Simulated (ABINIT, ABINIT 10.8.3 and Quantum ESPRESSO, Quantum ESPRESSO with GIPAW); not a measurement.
# Shieldings in CaS (Oldhamite) in space group Fm-3m from a nuclear dipole's orbital moment

Wanted: shieldings of CaS (Oldhamite) in space group Fm-3m from two unrelated programs, to see how far they agree.

Main program and level: ABINIT 10.8.3 and Quantum ESPRESSO with GIPAW; DFT, plane-wave PAW; levels as the steps name them.

The database entry behind the starting cell differs from later determinations by our own check (0.1 to 0.3 % short, probably kX units), so it need not match the best structure at ambient conditions.

**1. The starting structure**

It takes space group Fm-3m (No. 225, cubic). Conventional cell: a = 5.686 Å, b = 5.686 Å, c = 5.686 Å, α = 90.00°, β = 90.00°, γ = 90.00°. Ca has 6 S at 2.84 Å nearest. Nearest to S lie 6 Ca at 2.84 Å. Farther neighbours and most contacts between anions are not listed.

**2. GIPAW: ground state**

GIPAW goes first: it uses the crystal's symmetry and gives all sites in one run, so it is the cheaper road.

A patched development version of Quantum ESPRESSO; PAW files made with ld1.x from the pslibrary 1.0.0 recipes.

File scf.in:

```
&control
  calculation = 'scf'
  prefix = 'x'
  outdir = './tmp/'
  pseudo_dir = './'
/
&system
  ibrav = 0
  nat = 2
  ntyp = 2
  ecutwfc = 55
  ecutrho = 330
  nbnd = 10
/
&electrons
  conv_thr = 1.0d-10
  mixing_beta = 0.7
  electron_maxstep = 100
/
ATOMIC_SPECIES
  Ca 40.078 Ca.pbe-spn-kjpaw_psl.1.0.0-gipaw.UPF
  S 32.060 S.pbe-n-kjpaw_psl.1.0.0-gipaw.UPF
CELL_PARAMETERS angstrom
  0.00000000 2.84300000 2.84300000
  2.84300000 0.00000000 2.84300000
  2.84300000 2.84300000 0.00000000
ATOMIC_POSITIONS crystal
  Ca 0.00000000 0.00000000 0.00000000
  S 0.50000000 0.50000000 0.50000000
K_POINTS automatic
  5 5 5 0 0 0
```

Run with:

```bash
> mpirun -np 4 pw.x -nk 4 -in scf.in > scf.out
```

Numbers of over 12 decimals in the logs are rounded to 6 here.

Output:

```text
using ibrav=0 with symmetry is DISCOURAGED, use correct ibrav instead

     bravais-lattice index     =            0
     lattice parameter (alat)  =       7.5979  a.u.
     unit-cell volume          =     310.1396 (a.u.)^3
     number of atoms/cell      =            2
     number of atomic types    =            2
     number of electrons       =        16.00
     number of Kohn-Sham states=           10
     kinetic-energy cutoff     =      55.0000  Ry
     charge density cutoff     =     330.0000  Ry
     scf convergence threshold =      1.0E-10
     mixing beta               =       0.7000
     number of iterations used =            8  plain     mixing
     Exchange-correlation= SLA-PW-PBX-PBC
                           (   1   4   3   4   0   0   0)
[...]
Ca               10.00    40.07800     Ca( 1.00)
     S                 6.00    32.06000     S ( 1.00)

     48 Sym. Ops., with inversion, found
[...]
number of k points=    10
[...]
Dense  grid:    31283 G-vectors     FFT dimensions: (  45,  45,  45)

     Smooth grid:    16961 G-vectors     FFT dimensions: (  36,  36,  36)

     Initial potential from superposition of free atoms

     starting charge      15.9951, renormalised to      16.0000
     Starting wfcs are   12 randomized atomic wfcs

     Self-consistent Calculation

     iteration #  1     ecut=    55.00 Ry     beta= 0.70
     Davidson diagonalization with overlap
     ethr =  1.00E-02,  avg # of iterations =  6.2

     Threshold (ethr) on eigenvalues was too large:
     Diagonalizing with lowered threshold

     Davidson diagonalization with overlap
     ethr =  7.67E-04,  avg # of iterations =  6.6

     total energy              =    -200.08576246 Ry
     estimated scf accuracy    <       0.08831477 Ry

     iteration #  2     ecut=    55.00 Ry     beta= 0.70
     Davidson diagonalization with overlap
     ethr =  5.52E-04,  avg # of iterations =  5.9

     total energy              =    -200.12065169 Ry
     estimated scf accuracy    <       0.03511252 Ry

     iteration #  3     ecut=    55.00 Ry     beta= 0.70
[...]
total energy              =    -200.12483538 Ry
     estimated scf accuracy    <       0.00234831 Ry

[...]
c_bands: 2 eigenvalues not converged on the other pools
[...]
c_bands:  1 eigenvalues not converged
     c_bands:  3 eigenvalues not converged
     c_bands: 2 eigenvalues not converged on the other pools
[...]
c_bands: 1 eigenvalues not converged on the other pools
[...]
total energy              =    -200.12805496 Ry
[...]
iteration # 13     ecut=    55.00 Ry     beta= 0.70
     Davidson diagonalization with overlap
     c_bands: 1 eigenvalues not converged on the other pools
     ethr =  1.02E-09,  avg # of iterations =  5.4

     total energy              =    -200.12805503 Ry
     estimated scf accuracy    <          5.7E-09 Ry

     iteration # 14     ecut=    55.00 Ry     beta= 0.70
     Davidson diagonalization with overlap
     c_bands: 1 eigenvalues not converged on the other pools
     ethr =  3.59E-11,  avg # of iterations =  7.7

     The highest empty levels of an scf can be off by 1 eV or more

     End of self-consistent calculation
     [one-electron energies left out]

     highest occupied, lowest unoccupied level (ev):     6.0846    8.5646

!    total energy              =    -200.12805504 Ry
     total all-electron energy =     -2159.500187 Ry
     estimated scf accuracy    <          3.2E-11 Ry

     The total energy is the sum of the following terms:
     one-electron contribution =     -25.31413276 Ry
     hartree contribution      =      18.87402178 Ry
     xc contribution           =     -17.36360973 Ry
     ewald contribution        =     -70.20106092 Ry
     one-center paw contrib.   =    -106.12327341 Ry

     convergence has been achieved in  14 iterations
[...]
JOB DONE.
```

The job ended after 5.8 s (4 MPI ranks of Arm Neoverse V2, shared host; peak memory 0.4 GiB; 23 s of CPU time).

**3. GIPAW: response**

File nmr.in:

```
&inputgipaw
  job = 'nmr'
  prefix = 'x'
  tmp_dir = './tmp/'
  restart_mode = 'from_scratch'
  verbosity = 'low'
  q_gipaw = 0.01
  spline_ps = .true.
  conv_threshold = 1.0d-14
  use_nmr_macroscopic_shape = .false.
  pawproj(1) = .true.
  pawproj(2) = .true.
/
```

Run with:

```bash
> mpirun -np 4 gipaw.x -in nmr.in > nmr.out
```

Output:

```text
[banner, memory and clock lines left out]
[a note of our patched build left out]

     Parallelizing q-star over 1 images

     IMPORTANT: XC functional enforced from input :
     Exchange-correlation= PBE
                           (   1   4   3   4   0   0   0)
     Any further DFT definition will be discarded
     Please, verify this is what you really want

[...]
projs nearly linearly dependent: l=0  n1,n2= 1, 2  s=  0.99170024
[...]
alpha_pv=     78.4093 eV

     spline_ps is .false., expect some extrapolation errors

     q-space interpolation up to    66.00 Rydberg

     GIPAW job: nmr
     NMR macroscopic correction: no
[...]
Computing the magnetic susceptibility     isolve=0    ethr=  0.1000E-13
     Starting from scratch
     k-point #    1 of    10      pool #  1    cpu time:       0.6
     c_bands:  1 eigenvalues not converged
     c_bands:  1 eigenvalues not converged
     c_bands:  1 eigenvalues not converged
     c_bands:  2 eigenvalues not converged
     c_bands:  1 eigenvalues not converged
     c_bands:  1 eigenvalues not converged
[...]
c_bands:  1 eigenvalues not converged
     c_bands:  2 eigenvalues not converged
     c_bands:  1 eigenvalues not converged
     c_bands:  1 eigenvalues not converged
     c_bands:  1 eigenvalues not converged
[...]
ATTENTION: ik=   3  ibnd= 10  eigenvalues differ too much!
        12.5787     11.9779
     c_bands:  1 eigenvalues not converged
     ATTENTION: ik=   3  ibnd= 10  eigenvalues differ too much!
        12.5787     11.9916
     c_bands:  1 eigenvalues not converged
     ATTENTION: ik=   3  ibnd= 10  eigenvalues differ too much!
        12.5787     11.9256
     c_bands:  1 eigenvalues not converged
     ATTENTION: ik=   3  ibnd= 10  eigenvalues differ too much!
        12.5787     11.9916
     c_bands:  1 eigenvalues not converged
     ATTENTION: ik=   3  ibnd= 10  eigenvalues differ too much!
        12.5787     11.9256
     c_bands:  1 eigenvalues not converged
     ATTENTION: ik=   3  ibnd= 10  eigenvalues differ too much!
        12.5787     11.9256
     c_bands:  1 eigenvalues not converged
     ATTENTION: ik=   3  ibnd= 10  eigenvalues differ too much!
        12.5787     11.9916
[...]
c_bands:  1 eigenvalues not converged
     ATTENTION: ik=   5  ibnd= 10  eigenvalues differ too much!
        12.1675     11.9627
     c_bands:  1 eigenvalues not converged
     c_bands:  2 eigenvalues not converged
     ATTENTION: ik=   5  ibnd= 10  eigenvalues differ too much!
        12.1675     11.9442
     c_bands:  1 eigenvalues not converged
     ATTENTION: ik=   5  ibnd= 10  eigenvalues differ too much!
        12.1675     11.9442
[...]
ATTENTION: ik=   8  ibnd= 10  eigenvalues differ too much!
        12.0737     11.5969
     ATTENTION: ik=   8  ibnd= 10  eigenvalues differ too much!
        12.0737     11.6112
     ATTENTION: ik=   8  ibnd= 10  eigenvalues differ too much!
        12.0737     11.5815
     ATTENTION: ik=   8  ibnd= 10  eigenvalues differ too much!
        12.0737     11.5994
     ATTENTION: ik=   8  ibnd= 10  eigenvalues differ too much!
        12.0737     11.5994
     ATTENTION: ik=   8  ibnd= 10  eigenvalues differ too much!
        12.0737     11.5994
     ATTENTION: ik=   8  ibnd= 10  eigenvalues differ too much!
        12.0737     11.5994
[...]
End of magnetic susceptibility calculation

     f-sum rule (1st term):
           -17.0281         -0.0000         -0.0000
            -0.0000        -17.0281         -0.0000
            -0.0000         -0.0000        -17.0281

     f-sum rule (2nd term):
            -0.3908         -0.0000         -0.0000
            -0.0000         -0.3908         -0.0000
            -0.0000         -0.0000         -0.3908

     f-sum rule (should be   -17.3719):
           -17.4189         -0.0000         -0.0000
            -0.0000        -17.4189         -0.0000
            -0.0000         -0.0000        -17.4189

[... susceptibilities left out ...]
     Contributions to the NMR chemical shifts: -------------------------------

     Macroscopic shape contribution in ppm:                    0.00
             0.0000          0.0000          0.0000
             0.0000          0.0000          0.0000
             0.0000          0.0000          0.0000

     Core contribution in ppm:

     Atom  1  Ca  pos: (  0.000000  0.000000  0.000000)  core sigma:        1265.05
     Atom  2  S   pos: (  0.707107  0.707107  0.707107)  core sigma:         979.79

     Bare contribution in ppm:

     Atom  1  Ca  pos: (  0.000000  0.000000  0.000000)  bare sigma:          65.48
[...]
Atom  2  S   pos: (  0.707107  0.707107  0.707107)  bare sigma:          17.48
[...]
Diamagnetic contribution in ppm:

     Atom  1  Ca  pos: (  0.000000  0.000000  0.000000)  dia sigma:          -4.15
[...]
Atom  2  S   pos: (  0.707107  0.707107  0.707107)  dia sigma:          -5.31
[...]
Paramagnetic contribution in ppm:

     Atom  1  Ca  pos: (  0.000000  0.000000  0.000000)  para sigma:        -636.60
[...]
Atom  2  S   pos: (  0.707107  0.707107  0.707107)  para sigma:        -743.01
[...]
Paramagnetic US occ-occ contribution in ppm:

     Atom  1  Ca  pos: (  0.000000  0.000000  0.000000)  para_oo sigma:          -1.11
[...]
Atom  2  S   pos: (  0.707107  0.707107  0.707107)  para_oo sigma:           2.70
[...]
Paramagnetic US L_R Q_R contribution in ppm:

     Atom  1  Ca  pos: (  0.000000  0.000000  0.000000)  para_lq sigma:         276.09
[...]
Atom  2  S   pos: (  0.707107  0.707107  0.707107)  para_lq sigma:         104.64
[...]
Total NMR chemical shifts in ppm: ---------------------------------------
     (adopting the Simpson convention for anisotropy and asymmetry)-----------

     Atom  1  Ca  pos: (  0.000000  0.000000  0.000000)  Total sigma:         964.76
[...]
Ca      1    anisotropy:      0.00    eta:    0.0000
[...]
Atom  2  S   pos: (  0.707107  0.707107  0.707107)  Total sigma:         356.30
[...]
S       2    anisotropy:     -0.00    eta:    0.0000
[...]
```

The job ended after 33 s (4 MPI ranks; peak memory 0.28 GiB; 2.2 min of CPU time).

[end of part 1 of 2]

[Banner, clock, file and dataset-listing lines were taken out of the logs.]

[Logs are printed without paths, hosts, clocks, repeated set-up lines and the standing remarks that a program may print on its own settings, such as how far it seeks lower states.]

[Hosts, paths, dates, database ids (printed as entryN), source tags and the programs' standing remarks are cut or masked in the printed files.]

[This study's Quantum ESPRESSO runs used a patched development version (8.0dev).]
